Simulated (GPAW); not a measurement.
# S K-edge XANES of NbPS (Immm), part 3 of 3

What does one-electron theory with a core hole give for the S K edge of NbPS (Immm)?

GPAW 26.7.0; X-ray absorption from dipole matrix elements to empty bands, plane-wave PAW LDA.

So far. Step 4 (Spectrum with XCH, S atom 3): Main maxima below 24 eV (height): 1.9 eV (2.14), 10.7 eV (1.20), 17.6 eV (1.02) and 22.2 eV (1.04). A K edge sees empty p states; the first features are S p mixed into the empty d states of the Nb neighbours, and the broad ones above probably into the cations' higher empty bands. Step 4 (Spectrum with XCH, S atom 3): The total-energy difference is 2473.80 eV.

### 6. Spectrum with XCH, S atom 3

A smaller cell brings the holes closer; here they are 3.4 Å apart.

Changed against the first core-hole run: supercell atoms from 12 to 6; the field's mesh follows (3×3×3 to 5×5×5).

Input file xas.py:

```python
import numpy as np
from ase import Atoms
from ase.parallel import parprint, paropen
from gpaw import GPAW, PW, FermiDirac, Mixer, MixerDif, setup_paths
from gpaw.test import gen
setup_paths.insert(0, '.')
gen('S', name='fch1s', xcname='LDA', corehole=(1, 0, 1), write_xml=True)
from gpaw.mpi import world
world.barrier()

atoms = Atoms('Nb2S2P2',
    cell=[[-3.438, 0, 0],
     [0, 4.725, 0],
     [1.719, -2.3625, -5.94]],
    scaled_positions=[[0.8768, 0.3768, 0.7536],
     [0.1232, 0.6232, 0.2464],
     [0.788, 0.788, 0.576],
     [0.212, 0.212, 0.424],
     [0.5, 0.765, 0],
     [0.5, 0.235, 0]],
    pbc=True)
atoms.calc = calc = GPAW(legacy_gpaw=True, mode=PW(430, force_complex_dtype=True), xc='LDA', setups={2: 'fch1s'},
    kpts={'size': (5, 5, 5), 'gamma': True}, occupations=FermiDirac(0.1),
    charge=-1, mixer=Mixer(0.1, 5, 50), maxiter=150,
    convergence={'density': 0.0001, 'eigenstates': 1e-6}, txt='scf.txt')
energy = atoms.get_potential_energy() + calc.get_reference_energy()
ef = calc.get_fermi_level()
out = dict(energy=energy, fermi=ef, forces=atoms.get_forces().tolist())
parprint(f'all-electron energy {energy:.4f} eV, Fermi level {ef:.4f} eV')
ev = np.array([[calc.get_eigenvalues(k, s) for k in range(len(calc.get_ibz_k_points()))] for s in range(calc.get_number_of_spins())])
out['homo'], out['lumo'], out['counts'] = ev[ev < ef].max(), ev[ev > ef].min(), sorted(set((ev < ef).sum((0, 2)).tolist()))
out['filled'] = (ev[:, 0] < ef).sum(1).tolist()

from ase.units import Ha
from gpaw.xas import dipole_matrix_elements
nb = int(calc.get_number_of_electrons() / 2) + 71
top, nb = nb, nb + 8 + nb // 12
nscf = calc.fixed_density(kpts={'size': (6, 6, 6), 'gamma': True}, nbands=nb,
    convergence={'bands': top, 'eigenstates': 5e-3}, maxiter=60, txt='nscf.txt')
cell = atoms.cell.array
ops = [cell.T @ U.T @ np.linalg.inv(cell.T) for U in nscf.wfs.kd.symmetry.op_scc]
E = np.arange(-6, 34, 0.1)
fwhm = np.interp(E, [4, 25], [0.9, 3.5])
Y, X, zero, highest = 0, 0, 1e9, 1e9
for spin in range(nscf.get_number_of_spins()):
    wfs = nscf.wfs
    mine = wfs.bd.get_slice()  # this rank's bands
    A = dipole_matrix_elements(wfs.setups[2])
    eps = np.zeros((wfs.kd.nibzkpts, nb))
    d = np.zeros((3, A.shape[1], wfs.kd.nibzkpts, nb), complex)
    for kpt in wfs.kpt_u:
        if kpt.s == spin and 2 in kpt.P_ani:
            eps[kpt.k, mine] = kpt.eps_n * Ha
            d[:, :, kpt.k, mine] = (kpt.weight * wfs.nspins / 2) ** 0.5 * np.inner(A, kpt.P_ani[2])
    world.sum(eps)
    world.sum(d)
    T = np.einsum('amkn,bmkn->abkn', d, d.conj()).real
    T = sum(np.einsum('ai,ijkn,bj->abkn', R, T, R) for R in ops) / len(ops)
    empty = eps > ef
    zero, highest = min(zero, eps[empty].min()), min(highest, eps[:, top - 1].min())
    lines = [(eps, T, empty)] if spin == 0 else lines + [(eps, T, empty)]
for eps, T, empty in lines:
    f = np.einsum('aakn->akn', T).reshape(3, -1)
    x = eps.ravel() - zero
    w = np.interp(x, E, fwhm) / 2.35482
    g = np.exp(-0.5 * ((E[:, None] - x) / w) ** 2) / (w * (2 * np.pi) ** 0.5)
    Y = Y + (f * empty.ravel()) @ g.T
    X = X + (f * ~empty.ravel()) @ g.T
out.update(E=E.round(2).tolist(), xas=Y.tolist(), xes=X.tolist(), zero=zero, valid=highest - zero, nk=len(eps), nb=nb)
for i in range(0, len(E), 10):
    parprint(f'{E[i]:7.2f}', *(f'{v:10.3e}' for v in Y[:, i]))
import json
with paropen('out.json', 'w') as f:
    json.dump(out, f)
```

On the command line:

```bash
$ OMP_NUM_THREADS=1 mpirun -n 4 gpaw python xas.py
```

Numbers of over 12 decimals in the logs are rounded to 6 here.

Log:

```text
Input parameters:
  charge: -1
  convergence: {density: 0.0001,
                eigenstates: 1e-06}
  kpts: {gamma: True,
         size: (5, 5, 5)}
  maxiter: 150
  mixer: {backend: pulay,
          beta: 0.1,
          method: separate,
          nmaxold: 5,
          weight: 50}
  mode: {ecut: 430.0,
         force_complex_dtype: True,
         name: pw}
  occupations: {fixmagmom: False,
[...]
warnings.warn('Using symmetrized grid: ({},{},{}).\n'.format(*N_c))
<dir> UserWarning: Initial realspace grid (18,24,32) inconsistent with symmetries.
  warnings.warn(
<dir> UserWarning: Using symmetrized grid: (32,32,32).

  warnings.warn('Using symmetrized grid: ({},{},{}).\n'.format(*N_c))
all-electron energy -245361.6694 eV, Fermi level 10.4315 eV
[...]
32.00  1.980e-06  2.746e-06  2.447e-06
  33.00  2.060e-06  2.872e-06  2.314e-06
[key lines of the parts left out:]
Converged after 16 iterations.
Dipole moment: (-0.012444, -0.064258, -0.027295) |e|*Ang
Free energy:    -61.325482
Fermi level: 10.43146
```

Run time: 35 s. Hardware: 4 MPI ranks of AMD EPYC 9R14 (Zen 4), shared host; peak memory 0.34 GiB.

These settings depart from the first run's and aren't meant as converged.

Against the first run the r.m.s. difference is 5 %. The highest intensity below 16 eV goes from 1.9 eV (2.14) to 2.0 eV (2.07).

| E (eV) | first run | this run |
| --- | --- | --- |
| -2.0 | 0.00 | 0.00 |
| -0.5 | 0.07 | 0.06 |
| 1.0 | 1.07 | 1.21 |
| 2.5 | 1.98 | 1.99 |
| 4.0 | 0.75 | 0.73 |
| 5.5 | 0.50 | 0.56 |
| 7.0 | 0.74 | 0.77 |
| 8.5 | 1.03 | 1.07 |
| 10.0 | 1.15 | 1.17 |
| 11.5 | 1.12 | 1.11 |
| 13.0 | 0.96 | 0.93 |
| 14.5 | 0.82 | 0.80 |
| 16.0 | 0.89 | 0.90 |
| 17.5 | 1.02 | 0.98 |
| 19.0 | 0.95 | 0.92 |
| 20.5 | 0.96 | 0.99 |
| 22.0 | 1.04 | 1.08 |
| 23.5 | 1.01 | 1.01 |
| 25.0 | 0.94 | 0.93 |
| 26.5 | 0.88 | 0.88 |
| 28.0 | 0.85 | 0.85 |
| 29.5 | 0.86 | 0.87 |
| 31.0 | 0.89 | 0.91 |

### 7. Summary of results

```yaml
absorber_and_edge: S K, atom 3 of the ground-state input (counted from 1)
surroundings: 2 Nb at 2.59 Å and 2 Nb at 2.61 Å (distorted tetrahedral, site symmetry mm2)
highest_intensity_below_16_ev: 1.9 eV above the zero, height 2.14
photon_energy_of_the_zero_with_the_added_terms: 2457.0 eV (raw 2473.8 eV; LDA puts this hole about 9 eV below PBE, itself good to a few eV)
```

The S K edge of atom 3, with 2 Nb at 2.59 Å and 2 Nb at 2.61 Å (distorted tetrahedral, site symmetry mm2), has its highest intensity of the first 16 eV at 1.9 eV above the zero, near 2459 eV in photon energy (LDA puts this hole about 9 eV below PBE, itself good to a few eV), 2.1 times the mean level of the first 20 eV (Gaussian full width 0.9 eV up to 4 eV, rising linearly to 3.5 eV at 25 eV). A cell with holes 3.4 Å apart changes the curve by 5 % r.m.s. (4 % after the best shift). At the S K edge of atom 3 polarisation matters most near 2.6 eV, where the curves differ by 1.8 on this scale. 1 further run of this session is left out of this account as redundant. The unit cell's mesh shows no gap over 0.35 eV. That is right for a metallic compound; for a small-gap or correlated insulator it would be the fault of the functional or of the assumed magnetic order, and the hole would be screened too well. The holes are only 5.8 Å apart, so the shape is probably not converged with cell size; no larger cell was run here. The mesh is coarse (0.31 Å⁻¹ between points), so small maxima may be mesh ripples. The structure is a published determination, not relaxed.

[Banner, clock and machine lines of the logs are left out without a mark of their own.]

[Logs are printed without paths, hosts, clocks, repeated set-up lines and the standing remarks that a program may print on its own settings, such as how far it seeks lower states.]

[Hosts, paths, dates, database ids (printed as entryN), source tags and the programs' standing remarks are cut or masked in the printed files.]

[Lists of maxima count a maximum above −3 eV only where it reaches 4 % of the highest in the window and stands out from its surroundings by 2 % of it (1.5 % where it reaches 55 %); shoulders and weaker maxima are passed over, and of the rest the first, up to two pre-edge ones and the few strongest are named.]
